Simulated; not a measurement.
# The interstitial Mg_i (void) in SrO (Fm-3m) at charge 0

How does the lattice of SrO (Fm-3m) respond to Mg_i (void) at charge 0, and which states lie at the filling edge? The model is a cell of 54 host atoms with 1 Mg put in.

Method: plane-wave PAW DFT, r2SCAN; relaxation and single points of a defect supercell.

## Step 1: Set-up

The cell holds 55 atoms: 27 Sr, 27 O and 1 Mg. Its edges and angles: a = 10.947 Å, b = 10.947 Å, c = 10.947 Å, α = 60.0°, β = 60.0°, γ = 60.0°. It derives from SrO (space group Fm-3m). Nearest the centre at fractional (0.250, 0.250, 0.917): Mg55 at 0.00 Å, O26 at 2.23 Å, Sr1 at 2.23 Å, Sr11 at 2.23 Å, O20 at 2.23 Å, Sr23 at 2.23 Å, O8 at 2.23 Å, O30 at 2.23 Å.

Coordinates:

```xyz
55
Lattice="0.0000 7.7404 7.7404 7.7404 0.0000 7.7404 7.7404 7.7404 0.0000" Properties=species:S:1:pos:R:3 pbc="T T T"
Sr    2.5801    2.5801    2.5801
O     0.0000    0.0000    0.0000
Sr    5.1603    5.1603    2.5801
O     2.5801    2.5801    0.0000
Sr    7.7404    7.7404    2.5801
O     5.1603    5.1603    0.0000
Sr    5.1603    2.5801    5.1603
O     2.5801    0.0000    2.5801
Sr    7.7404    5.1603    5.1603
O     5.1603    2.5801    2.5801
Sr   10.3205    7.7404    5.1603
O     7.7404    5.1603    2.5801
Sr    7.7404    2.5801    7.7404
O     5.1603    0.0000    5.1603
Sr   10.3205    5.1603    7.7404
O     7.7404    2.5801    5.1603
Sr   12.9007    7.7404    7.7404
O    10.3205    5.1603    5.1603
Sr    2.5801    5.1603    5.1603
O     0.0000    2.5801    2.5801
Sr    5.1603    7.7404    5.1603
O     2.5801    5.1603    2.5801
Sr    7.7404   10.3205    5.1603
O     5.1603    7.7404    2.5801
Sr    5.1603    5.1603    7.7404
O     2.5801    2.5801    5.1603
Sr    7.7404    7.7404    7.7404
O     5.1603    5.1603    5.1603
Sr   10.3205   10.3205    7.7404
O     7.7404    7.7404    5.1603
Sr    7.7404    5.1603   10.3205
O     5.1603    2.5801    7.7404
Sr   10.3205    7.7404   10.3205
O     7.7404    5.1603    7.7404
Sr   12.9007   10.3205   10.3205
O    10.3205    7.7404    7.7404
Sr    2.5801    7.7404    7.7404
O     0.0000    5.1603    5.1603
Sr    5.1603   10.3205    7.7404
O     2.5801    7.7404    5.1603
Sr    7.7404   12.9007    7.7404
O     5.1603   10.3205    5.1603
Sr    5.1603    7.7404   10.3205
O     2.5801    5.1603    7.7404
Sr    7.7404   10.3205   10.3205
O     5.1603    7.7404    7.7404
Sr   10.3205   12.9007   10.3205
O     7.7404   10.3205    7.7404
Sr    7.7404    7.7404   12.9007
O     5.1603    5.1603   10.3205
Sr   10.3205   10.3205   12.9007
O     7.7404    7.7404   10.3205
Sr   12.9007   12.9007   12.9007
O    10.3205   10.3205   10.3205
Mg    9.0305    9.0305    3.8702
```

The host's dielectric constants go in as inputs: 3.86 for the electrons alone, 21.43 with the ions, computed on the host (DFPT, PBEsol, on the r2SCAN cell), and a cell off the functional's own equilibrium shifts the ionic part.

The cell's shortest repeat is 10.9 Å.

Spin is on, and the cell's moment is fixed at 2 μB.

## Step 2: Geometry, r2SCAN

Random displacements of about 0.05 Å break the site symmetry at the start, so that the relaxation can reach a distorted minimum if there is one. Forces are taken at one point at (¼, ¼, ¼). The moment is locked at 2 μB to get this spin state; other moments, where tried, are runs of their own.

Input file q0_M2.relax/input.yaml:

```yaml
crystal:
  lattice:
    - [0.0, 2.58013597, 2.58013597]
    - [2.58013597, 0.0, 2.58013597]
    - [2.58013597, 2.58013597, 0.0]
  atoms:
    - { symbol: Sr, position: [0.5, 0.5, 0.5] }
    - { symbol: O, position: [0.0, 0.0, 0.0] }
  supercell: [3, 3, 3]
  defects: [{ interstitial: { symbol: Mg, position: [0.25, 0.25, 0.916667] } }]
basis:
  ecutwfc: 500
  xc_grid: 2
hamiltonian:
  xc: r2scan
  pseudopotentials: { kind: paw, paw: { folder: soft_1 } }
kpoints:
  mp_grid: { grid: [1, 1, 1], shift: [0.25, 0.25, 0.25] }
magnetization:
  spin_polarized: true
  initial_magnetization: 2
  spin_locking: { lock_magnetization: hard }
scf:
  occupations: { method: fixed }
  max_iter: 100
output:
  forces: true
  charged_corrections: { epsilon: 3.86, static_epsilon: 21.43 }
relax:
  f_tol: 0.02
  max_steps: 80
  random_displacement: { amplitude: 0.05, seed: 6061 }
checkpoint:
  write: "../q0_M2.relax.run"
  compress: false
  write_wavefunctions: true
  write_every: 100000
```

Started as:

```
dft run input.yaml --threads 4 --pin off --max-ram 15073MiB --backend cpu --events-out ev --progress --plain --runs-dir out
```

Numbers of over 12 decimals in the logs are rounded to 6 here.

The log of the run:

```text
[... repeated set-up lines and file paths are left out, and long positions are rounded to six places ...]
Warning: This run holds its total moment fixed (magnetization.spin_locking.lock_magnetization: hard) and mixes its density by anderson or broyden (scf.mixing.algorithm, typed or taken by auto). [...]
Engine: dft, aarch64-unknown-linux-gnu
Pseudopotentials: kind: paw
Pseudopotential: Sr, paw, valence charge 10, recommended cutoff 500 eV (meta_gga), soft_1/Sr.paw
Pseudopotential: O, paw, valence charge 6, recommended cutoff 500 eV (meta_gga), soft_1/O.paw
Pseudopotential: Mg, paw, valence charge 10, recommended cutoff 500 eV (meta_gga), soft_1/Mg.paw
Functional definition: r2SCAN
  parameter k0 = 0.174
  parameter k1 = 0.065
  parameter a1 = 4.9479
  exchange = r2scan_x(k0 = k0, k1 = k1, a1 = a1)
  correlation = r2scan_c
Crystal: 55 atoms, lattice volume = 927.516 Å³
Basis set: ecut = 500 eV, 23505 PW (Γ), exchange–correlation on 160×160×160 points (8 copies of the dense FFT grid, shifted against one another)
Bands: 277, of which v1, the nominal top of the filled ones, is band 221 counted from 1 (220 counted from 0)
Symmetry: 1 space group operations
k-points: 1
Non-local potential: Sr, projectors of the file, l = 0: 3, l = 1: 2, l = 2: 2
Non-local potential: O, projectors of the file, l = 0: 2, l = 1: 2, l = 2: 1
Non-local potential: Mg, projectors of the file, l = 0: 3, l = 1: 2, l = 2: 1
PAW form: soft (Blöchl's): semilocal exchange-correlation on the pseudo side does not see the compensation charge
PAW frozen core: Sr, regenerated for the run's functional (the file was generated under x = pbe(κ = 0.804, μ = 0.219515), c = pbe(β = 0.066725))
PAW frozen core: O, regenerated for the run's functional (the file was generated under x = pbe(κ = 0.804, μ = 0.219515), c = pbe(β = 0.066725))
PAW frozen core: Mg, regenerated for the run's functional (the file was generated under x = pbe(κ = 0.804, μ = 0.219515), c = pbe(β = 0.066725))
PAW one-centre angular grid: Sr, 302 points (default); XC on 160 Gauss nodes
PAW one-centre angular grid: O, 302 points (default); XC on 160 Gauss nodes
PAW one-centre angular grid: Mg, 302 points (default); XC on 224 Gauss nodes
Initial density: superposition of atomic densities (chi_scale 0.1, normalization cell, long waves kept (reshape's long-wave potential 0.15 eV rms))
Starting moments: Σ|m| = 2 μB on 55 of 55 sites
Initial wavefunctions: pseudopotential atomic-orbital guess
Functional: x = r2scan, c = r2scan; τ floored in thin density (d = 2e-4 eV/Å³)
SCF iter   1: F=—  HF=-113346.992087 eV  |F-HF|=—  |Δ(HF+E_count)|=         —  Δρ=4.03e-2 (↑4.03e-2 ↓3.95e-2)  dr2=4.99e1  dr2_τ=5.21e-1  dr2_m=5.43e-2  M=2.000 μB ∫|m|=2.013 μB  β_m=1.20  ethr=3.10e-3  ⟨swp⟩=13.0  Hψ=3560  notcnv=0  defer=102
preconditioner: auto → Resta (q_TF=auto, 2.411 Å⁻¹)  ε∞=3.2  [insulator: Δε(μ)=0.045 eV  Ē_g=15.899 eV  n_scr=228 (ndim 8)  ℏωp=23.8 eV  f_vac=0.000  ε∞_Penn≈3.2]
spin=Collinear: Resta preconditioning applied to the charge; magnetization (m = ρ↑ − ρ↓) channel mixes plain (no charge-response kernel on spin).
SCF iter   2: F=—  HF=-113343.116944 eV  |F-HF|=—  |Δ(HF+E_count)|=    3.88e0  Δρ=1.59e-2 (↑1.59e-2 ↓1.57e-2)  dr2=9.83e0  dr2_τ=2.02e-1  dr2_m=4.62e-3  M=2.000 μB ∫|m|=2.096 μB  β_m=1.20  ethr=3.10e-3  ⟨swp⟩=4.5  Hψ=1219  notcnv=0  defer=105  κ⁻¹=1.0e0(r=1)
SCF iter   3: F=—  HF=-113343.540967 eV  |F-HF|=—  |Δ(HF+E_count)|=   4.24e-1  Δρ=1.02e-2 (↑1.02e-2 ↓1.01e-2)  dr2=4.59e0  dr2_τ=3.56e-2  dr2_m=3.53e-4  M=2.000 μB ∫|m|=2.106 μB  β_m=1.20  ethr=2.22e-3  ⟨swp⟩=3.5  Hψ=616  notcnv=0  defer=107  κ⁻¹=3.0e-2(r=2)
SCF iter   4: F=—  HF=-113344.870875 eV  |F-HF|=—  |Δ(HF+E_count)|=    1.33e0  Δρ=3.70e-3 (↑3.67e-3 ↓3.70e-3)  dr2=6.05e-1  dr2_τ=4.95e-3  dr2_m=1.29e-3  M=2.000 μB ∫|m|=2.152 μB  β_m=1.20  ethr=1.04e-3  ⟨swp⟩=5.0  Hψ=880  notcnv=0  defer=108  κ⁻¹=7.5e-3(r=3)
SCF iter   5: F=—  HF=-113344.964139 eV  |F-HF|=—  |Δ(HF+E_count)|=   9.33e-2  Δρ=2.07e-3 (↑2.07e-3 ↓2.07e-3)  dr2=1.60e-1  dr2_τ=1.76e-3  dr2_m=1.82e-4  M=2.000 μB ∫|m|=2.171 μB  β_m=1.20  ethr=1.37e-4  ⟨swp⟩=5.0  Hψ=915  notcnv=0  defer=108  κ⁻¹=1.0e-3(r=4)
SCF iter   6: F=—  HF=-113344.994247 eV  |F-HF|=—  |Δ(HF+E_count)|=   3.01e-2  Δρ=7.46e-4 (↑6.95e-4 ↓7.46e-4)  dr2=2.02e-2  dr2_τ=2.49e-4  dr2_m=4.06e-4  M=2.000 μB ∫|m|=2.169 μB  β_m=1.20  ethr=3.62e-5  ⟨swp⟩=7.0  Hψ=870  notcnv=0  defer=108  κ⁻¹=1.8e-4(r=5)
SCF iter   7: F=—  HF=-113344.995128 eV  |F-HF|=—  |Δ(HF+E_count)|=   8.82e-4  Δρ=5.30e-4 (↑5.29e-4 ↓5.30e-4)  dr2=9.68e-3  dr2_τ=1.25e-4  dr2_m=2.11e-5  M=2.000 μB ∫|m|=2.162 μB  β_m=1.20  ethr=4.56e-6  ⟨swp⟩=4.5  Hψ=839  notcnv=0  defer=108  κ⁻¹=5.8e-5(r=6)
SCF iter   8: F=—  HF=-113344.999582 eV  |F-HF|=—  |Δ(HF+E_count)|=   4.45e-3  Δρ=2.06e-4 (↑2.06e-4 ↓2.05e-4)  dr2=9.96e-4  dr2_τ=2.63e-5  dr2_m=4.00e-5  M=2.000 μB ∫|m|=2.157 μB  β_m=1.20  ethr=2.19e-6  ⟨swp⟩=5.0  Hψ=768  notcnv=0  defer=108  κ⁻¹=1.8e-5(r=7)
SCF iter   9: F=—  HF=-113345.000344 eV  |F-HF|=—  |Δ(HF+E_count)|=   7.62e-4  Δρ=9.00e-5 (↑9.00e-5 ↓8.28e-5)  dr2=1.55e-4  dr2_τ=4.40e-6  dr2_m=3.07e-6  M=2.000 μB ∫|m|=2.156 μB  β_m=1.20  ethr=2.25e-7  ⟨swp⟩=3.0  Hψ=964  notcnv=0  defer=108  κ⁻¹=4.7e-6(r=8)
SCF iter  10: F=—  HF=-113345.000403 eV  |F-HF|=—  |Δ(HF+E_count)|=   5.91e-5  Δρ=6.21e-5 (↑6.21e-5 ↓6.10e-5)  dr2=8.86e-5  dr2_τ=2.03e-6  dr2_m=5.96e-7  M=2.000 μB ∫|m|=2.155 μB  β_m=1.20  ethr=3.50e-8  ⟨swp⟩=3.0  Hψ=712  notcnv=0  defer=108  κ⁻¹=3.2e-6(r=8)
SCF iter  11: F=—  HF=-113345.000447 eV  |F-HF|=—  |Δ(HF+E_count)|=   4.34e-5  Δρ=2.34e-5 (↑2.34e-5 ↓2.28e-5)  dr2=9.76e-6  dr2_τ=3.37e-7  dr2_m=2.92e-7  M=2.000 μB ∫|m|=2.154 μB  β_m=1.20  ethr=2.26e-9  ⟨swp⟩=4.0  Hψ=2335  notcnv=0  κ⁻¹=1.2e-6(r=8)
SCF iter  12: F=—  HF=-113345.000453 eV  |F-HF|=—  |Δ(HF+E_count)|=   6.63e-6  Δρ=1.35e-5 (↑1.35e-5 ↓1.31e-5)  dr2=5.49e-6  dr2_τ=1.03e-7  dr2_m=8.28e-8  M=2.000 μB ∫|m|=2.154 μB  β_m=1.20  ethr=2.21e-9  ⟨swp⟩=5.5  Hψ=1445  notcnv=0  κ⁻¹=3.9e-6(r=8)
SCF iter  13: F=-113345.000455 eV  HF=-113345.000455 eV  |F-HF|=1.82e-7  |Δ(HF+E_count)|=   1.70e-6  Δρ=4.78e-6 (↑4.71e-6 ↓4.78e-6)  dr2=4.94e-7  dr2_τ=1.40e-8  dr2_m=2.51e-8  M=2.000 μB ∫|m|=2.154 μB  ethr=1.24e-9  ⟨swp⟩=5.5  Hψ=1807  notcnv=0
SCF 1 converged in 13 iterations: F = -113345.000455 eV  dr2 = 4.94e-7
  greatest PAW one-centre occupation: 1.000 electrons in one spin orbital (limit 2), on the Mg atom at site 54 (counted from 0), in its partial waves of l = 0
relax step   1: F+E_penalty+E_count = -113345.00045503 eV  Δ(F+E_penalty+E_count) = +0.000e0 eV  max|allowed force component| = 4.358e0 eV/Å  Δτ_max = 0.0000 Å  (13 SCF iters, dr2 threshold 1.00e-5 eV, accepted)
[... the SCF cycles and remarks between the steps are left out from here to the last step ...]
relax step   2: F+E_penalty+E_count = -113349.28149095 eV  Δ(F+E_penalty+E_count) = -4.281e0 eV  max|allowed force component| = 1.987e0 eV/Å  Δτ_max = 0.1950 Å  (9 SCF iters, dr2 threshold 1.00e-4 eV, accepted)
relax step   3: F+E_penalty+E_count = -113351.37088733 eV  Δ(F+E_penalty+E_count) = -2.089e0 eV  max|allowed force component| = 3.752e-1 eV/Å  Δτ_max = 0.1950 Å  (9 SCF iters, dr2 threshold 1.00e-4 eV, accepted)
relax step   4: F+E_penalty+E_count = -113351.53653451 eV  Δ(F+E_penalty+E_count) = -1.656e-1 eV  max|allowed force component| = 9.893e-2 eV/Å  Δτ_max = 0.0706 Å  (9 SCF iters, dr2 threshold 8.80e-6 eV, accepted)
relax step   5: F+E_penalty+E_count = -113351.54242442 eV  Δ(F+E_penalty+E_count) = -5.890e-3 eV  max|allowed force component| = 7.676e-2 eV/Å  Δτ_max = 0.0267 Å  (9 SCF iters, dr2 threshold 6.12e-7 eV, accepted)
relax step   6: F+E_penalty+E_count = -113351.54497983 eV  Δ(F+E_penalty+E_count) = -2.555e-3 eV  max|allowed force component| = 7.073e-2 eV/Å  Δτ_max = 0.0249 Å  (9 SCF iters, dr2 threshold 4.10e-7 eV, accepted)
relax step   7: F+E_penalty+E_count = -113351.54866154 eV  Δ(F+E_penalty+E_count) = -3.682e-3 eV  max|allowed force component| = 1.563e-2 eV/Å  Δτ_max = 0.0110 Å  (7 SCF iters, dr2 threshold 3.01e-6 eV, accepted)
iter 1 solved again at ethr=1.15e-10 eV; its pass at ethr=3.10e-3 eV (dr2=5.10e-7 eV) is discarded
SCF iter   1: F=—  HF=-113351.548662 eV  |F-HF|=—  |Δ(HF+E_count)|=         —  Δρ=4.64e-6 (↑4.64e-6 ↓4.39e-6)  dr2=5.10e-7  dr2_τ=9.00e-9  dr2_m=5.29e-9  M=2.000 μB ∫|m|=2.290 μB  β_m=1.20  ethr=1.15e-10  ⟨swp⟩=1.0  Hψ=1354  notcnv=0  defer=105
SCF iter   2: F=—  HF=-113351.548662 eV  |F-HF|=—  |Δ(HF+E_count)|=   6.97e-8  Δρ=3.34e-6 (↑3.34e-6 ↓3.30e-6)  dr2=3.09e-7  dr2_τ=4.76e-9  dr2_m=3.64e-10  M=2.000 μB ∫|m|=2.290 μB  β_m=1.20  ethr=1.15e-10  ⟨swp⟩=1.5  Hψ=459  notcnv=0  defer=105  κ⁻¹=1.0e0(r=1)
SCF iter   3: F=—  HF=-113351.548662 eV  |F-HF|=—  |Δ(HF+E_count)|=   7.77e-8  Δρ=1.04e-6 (↑9.42e-7 ↓1.04e-6)  dr2=4.08e-8  dr2_τ=4.67e-10  dr2_m=1.21e-9  M=2.000 μB ∫|m|=2.290 μB  β_m=1.20  ethr=2.26e-11  ⟨swp⟩=3.0  Hψ=2057  notcnv=0  κ⁻¹=3.6e-2(r=2)
SCF iter   4: F=-113351.548662 eV  HF=-113351.548662 eV  |F-HF|=4.03e-9  |Δ(HF+E_count)|=   1.23e-8  Δρ=5.71e-7 (↑5.00e-7 ↓5.71e-7)  dr2=1.41e-8  dr2_τ=8.66e-11  dr2_m=2.93e-10  M=2.000 μB ∫|m|=2.290 μB  ethr=9.23e-12  ⟨swp⟩=2.5  Hψ=1006  notcnv=0
SCF 8 converged in 4 iterations: F = -113351.548662 eV  dr2 = 1.41e-8
relax step   8: F+E_penalty+E_count = -113351.54866166 eV  Δ(F+E_penalty+E_count) = -1.194e-7 eV  max|allowed force component| = 1.570e-2 eV/Å  Δτ_max = 0.0000 Å  (4 SCF iters, accepted)
NSCF: frozen V_eff on 1 k-points
the band table was solved once a step of the walk had ended and its energy, with any forces and stress, was formed, with the checks that follow a solve (2947 applications of the Hamiltonian). They found nothing against the state; [...]
iter 1 solved again at ethr=3.22e-12 eV; its pass at ethr=3.10e-3 eV (dr2=1.42e-8 eV) is discarded
SCF iter   1: F=—  HF=-113351.548662 eV  |F-HF|=—  |Δ(HF+E_count)|=         —  Δρ=5.71e-7 (↑4.99e-7 ↓5.71e-7)  dr2=1.40e-8  dr2_τ=8.70e-11  dr2_m=2.95e-10  M=2.000 μB ∫|m|=2.290 μB  β_m=1.20  ethr=3.22e-12  ⟨swp⟩=3.0  Hψ=2157  notcnv=0
SCF iter   2: F=-113351.548662 eV  HF=-113351.548662 eV  |F-HF|=1.02e-10  |Δ(HF+E_count)|=   2.04e-9  Δρ=3.84e-7 (↑3.84e-7 ↓3.76e-7)  dr2=7.87e-9  dr2_τ=4.25e-11  dr2_m=1.75e-11  M=2.000 μB ∫|m|=2.290 μB  ethr=3.18e-12  ⟨swp⟩=2.0  Hψ=1004  notcnv=0
SCF 9 converged in 2 iterations: F = -113351.548662 eV  dr2 = 7.87e-9
NSCF: frozen V_eff on 1 k-points
the band table was solved once a step of the walk had ended and its energy, with any forces and stress, was formed, with the checks that follow a solve (1960 applications of the Hamiltonian). They found nothing against the state; [...]
SCF converged after 2 iterations
Stability not checked: this state was not tested for a lower state beside it, because the mixer in use, unlike msr1, does not test its closes by its own steps (another_mixer; see scf.mixing.algorithm and scf.lower_state_search)
Magnetization: 2.0000 μB (222.0000 up, 220.0000 down)
Absolute magnetization: 2.2774 μB (∫|ρ↑−ρ↓|, with the PAW one-centre terms)
Spin contamination: 0.0012 ħ² per cell (⟨S²⟩ above its minimum at these occupations)
Per-site moments (μB) at R_I (Å): [(0.019653, 0.996038), (-0.00248619, 0.996742), (0.022231, 1.059203), [... 52 left out ...]
Free energy (F): -113351.548662 eV
Harris-Foulkes:  -113351.548662 eV  (|F-HF|=1.02e-10)
Internal energy: -113351.548662 eV  (E = F + TS)
E sigma→0 (E₀):  -113351.548662 eV
Fermi energy:    11.836275 (↑ 11.836275, ↓ 7.596246) eV
--- Per-component energies (eV) ---
  E_band       = -2178.743100
  E_kinetic    = 11043.335649
  E_local      = -25889.532651  (includes V_loc(G=0)·N_el)
  E_nonlocal   = 7863.400866
  E_hartree    = 7149.022354
  E_xc         = -6458.780141
  E_vxc        = -7490.331885  (∫ρ·V_xc dr)
  E_paw        = -77963.277431  (= ΣΔE_a)
  E_vpaw       = -2432.536257  (= ΣTr[D̂ρ^β])
  E_aug_tail   = 0.007373  (compensation charges beyond the density's cutoff)
  E_vtau       = 428.869168  (kinetic-family band-sum trace: ∫τ·v_τ [+ j·A + Jᵃ·Aᵃ] dr)
  E_ewald      = -29090.893085
  E_core_change = -4.831596  (= ΣΔE_core)
  E_smearing   = -0.000000  (= −TS)
  E_closure    = 0.000000  (closes the sum)
  Σ components = -113351.548662   (vs F -113351.548662, Δ=0.00e0)
--- Forces (eV/Å), atoms counted from 1 ---
  atom   1  Sr     0.00073820    -0.00093133    -0.00670752
  atom   2  O      0.00163425     0.00617916     0.00001918
  [... 2 atoms left out ...]
  atom   5  Sr    -0.00902003    -0.01127190    -0.01551433
  [... 2 atoms left out ...]
  atom   8  O      0.01291095    -0.00665692    -0.00177240
  [... 1 atom left out ...]
  atom  10  O     -0.00149660     0.00306354    -0.00028722
  atom  11  Sr    -0.00212016    -0.00323864    -0.00422246
  [... 8 atoms left out ...]
  atom  20  O      0.00209132     0.00809614     0.00487451
  [... 2 atoms left out ...]
  atom  23  Sr    -0.00805456    -0.00587958    -0.00266487
  [... 2 atoms left out ...]
  atom  26  O     -0.00951594    -0.00699009    -0.00593092
  [... 3 atoms left out ...]
  atom  30  O      0.00704820     0.00688008     0.00216480
  [... 24 atoms left out ...]
  atom  55  Mg    -0.01002152     0.00153610     0.00834397
  max |Σ_I F_I| component: 1.00e-2 eV/Å
--- Band table (eV) ---
  k-point 0 ↑: bands = ["-68.3421", "-33.4770", "-33.4766", "-33.4699", [... 269 left out ...] "15.7156", "15.9569", "15.9573", "16.0175"]
  k-point 0 ↓: bands = ["-68.3407", "-33.4743", "-33.4739", "-33.4685", [... 269 left out ...] "15.7828", "16.0322", "16.0325", "16.0921"]
--- Relaxed structure (8 steps of the walk, 8 accepted, 0 SCFs on fresh bases) ---
  F+E_penalty+E_count = -113351.54866166 eV   max|allowed force component| = 1.570e-2 eV/Å
  atoms:
    - { symbol: Sr, position: [0.151612, 0.152718, 0.208981] }
    - { symbol: O, position: [-0.001810, -0.000580, 0.000365] }
    [... 2 atoms left out ...]
    - { symbol: Sr, position: [0.153283, 0.154320, 0.819335] }
    [... 2 atoms left out ...]
    - { symbol: O, position: [0.029959, 0.324523, -0.010368] }
    [... 1 atom left out ...]
    - { symbol: O, position: [-0.002334, 0.336286, 0.335807] }
    - { symbol: Sr, position: [0.151592, 0.544052, 0.817702] }
    [... 8 atoms left out ...]
    - { symbol: O, position: [0.323444, 0.030963, -0.010370] }
    [... 2 atoms left out ...]
    - { symbol: Sr, position: [0.542888, 0.152675, 0.817846] }
    [... 2 atoms left out ...]
    - { symbol: O, position: [0.324126, 0.325336, -0.009654] }
    [... 3 atoms left out ...]
    - { symbol: O, position: [0.323538, 0.324668, 0.695837] }
    [... 24 atoms left out ...]
    - { symbol: Mg, position: [0.250747, 0.251942, 0.916875] }
```

The job ended after 7 min (4 threads of Arm Neoverse V1, shared host; peak memory 3.9 GiB; 27 min of CPU time).

The steps of the relaxation:

| step | energy less that of the first step (eV) | largest force component (eV/Å) |
| --- | --- | --- |
| 1 | 0.0000 | 4.3581 |
| 2 | -4.2810 | 1.9875 |
| 3 | -6.3704 | 0.3752 |
| 4 | -6.5361 | 0.0989 |
| 5 | -6.5420 | 0.0768 |
| 6 | -6.5445 | 0.0707 |
| 7 | -6.5482 | 0.0156 |
| 8 | -6.5482 | 0.0157 |

The atoms that moved most (Å, from the sites as typed, ahead of the random displacement, the mean shift of all atoms taken out):

| atom | dx | dy | dz | length |
| --- | --- | --- | --- | --- |
| Sr11 | 0.216 | -0.233 | 0.216 | 0.384 |
| Sr23 | -0.232 | 0.217 | 0.216 | 0.384 |
| Sr1 | 0.215 | 0.216 | -0.232 | 0.383 |
| Sr5 | -0.208 | -0.207 | -0.207 | 0.359 |
| O8 | -0.153 | 0.156 | 0.156 | 0.268 |
| O20 | 0.155 | -0.152 | 0.155 | 0.267 |
| O30 | 0.154 | 0.155 | -0.151 | 0.265 |
| O26 | -0.141 | -0.141 | -0.141 | 0.244 |

The largest force component ends at 0.0157 eV/Å, within the tolerance of 0.02 eV/Å. The energy fell by 6.55 eV, counted from the randomly displaced start.

Neighbours of Mg55 at the end:

| atom | distance (Å) |
| --- | --- |
| O26 | 1.969 |
| O8 | 1.973 |
| O20 | 1.975 |
| O30 | 1.976 |
| Sr1 | 2.611 |
| Sr11 | 2.611 |
| Sr23 | 2.611 |
| Sr5 | 2.615 |

[end of part 1 of 2]

[Logs are printed without paths, hosts, clocks, repeated set-up lines and the standing remarks that a program may print on its own settings, such as how far it seeks lower states.]

[Hosts, paths, dates, database ids (printed as entryN), source tags and the programs' standing remarks are cut or masked in the printed files.]

[A defect's name tells the site on which it was built; relaxed atoms can leave that site.]

[For some hosts the program warned that the k-mesh of the response run may be too coarse for force constants and the static dielectric constant; such warnings are not shown here.]
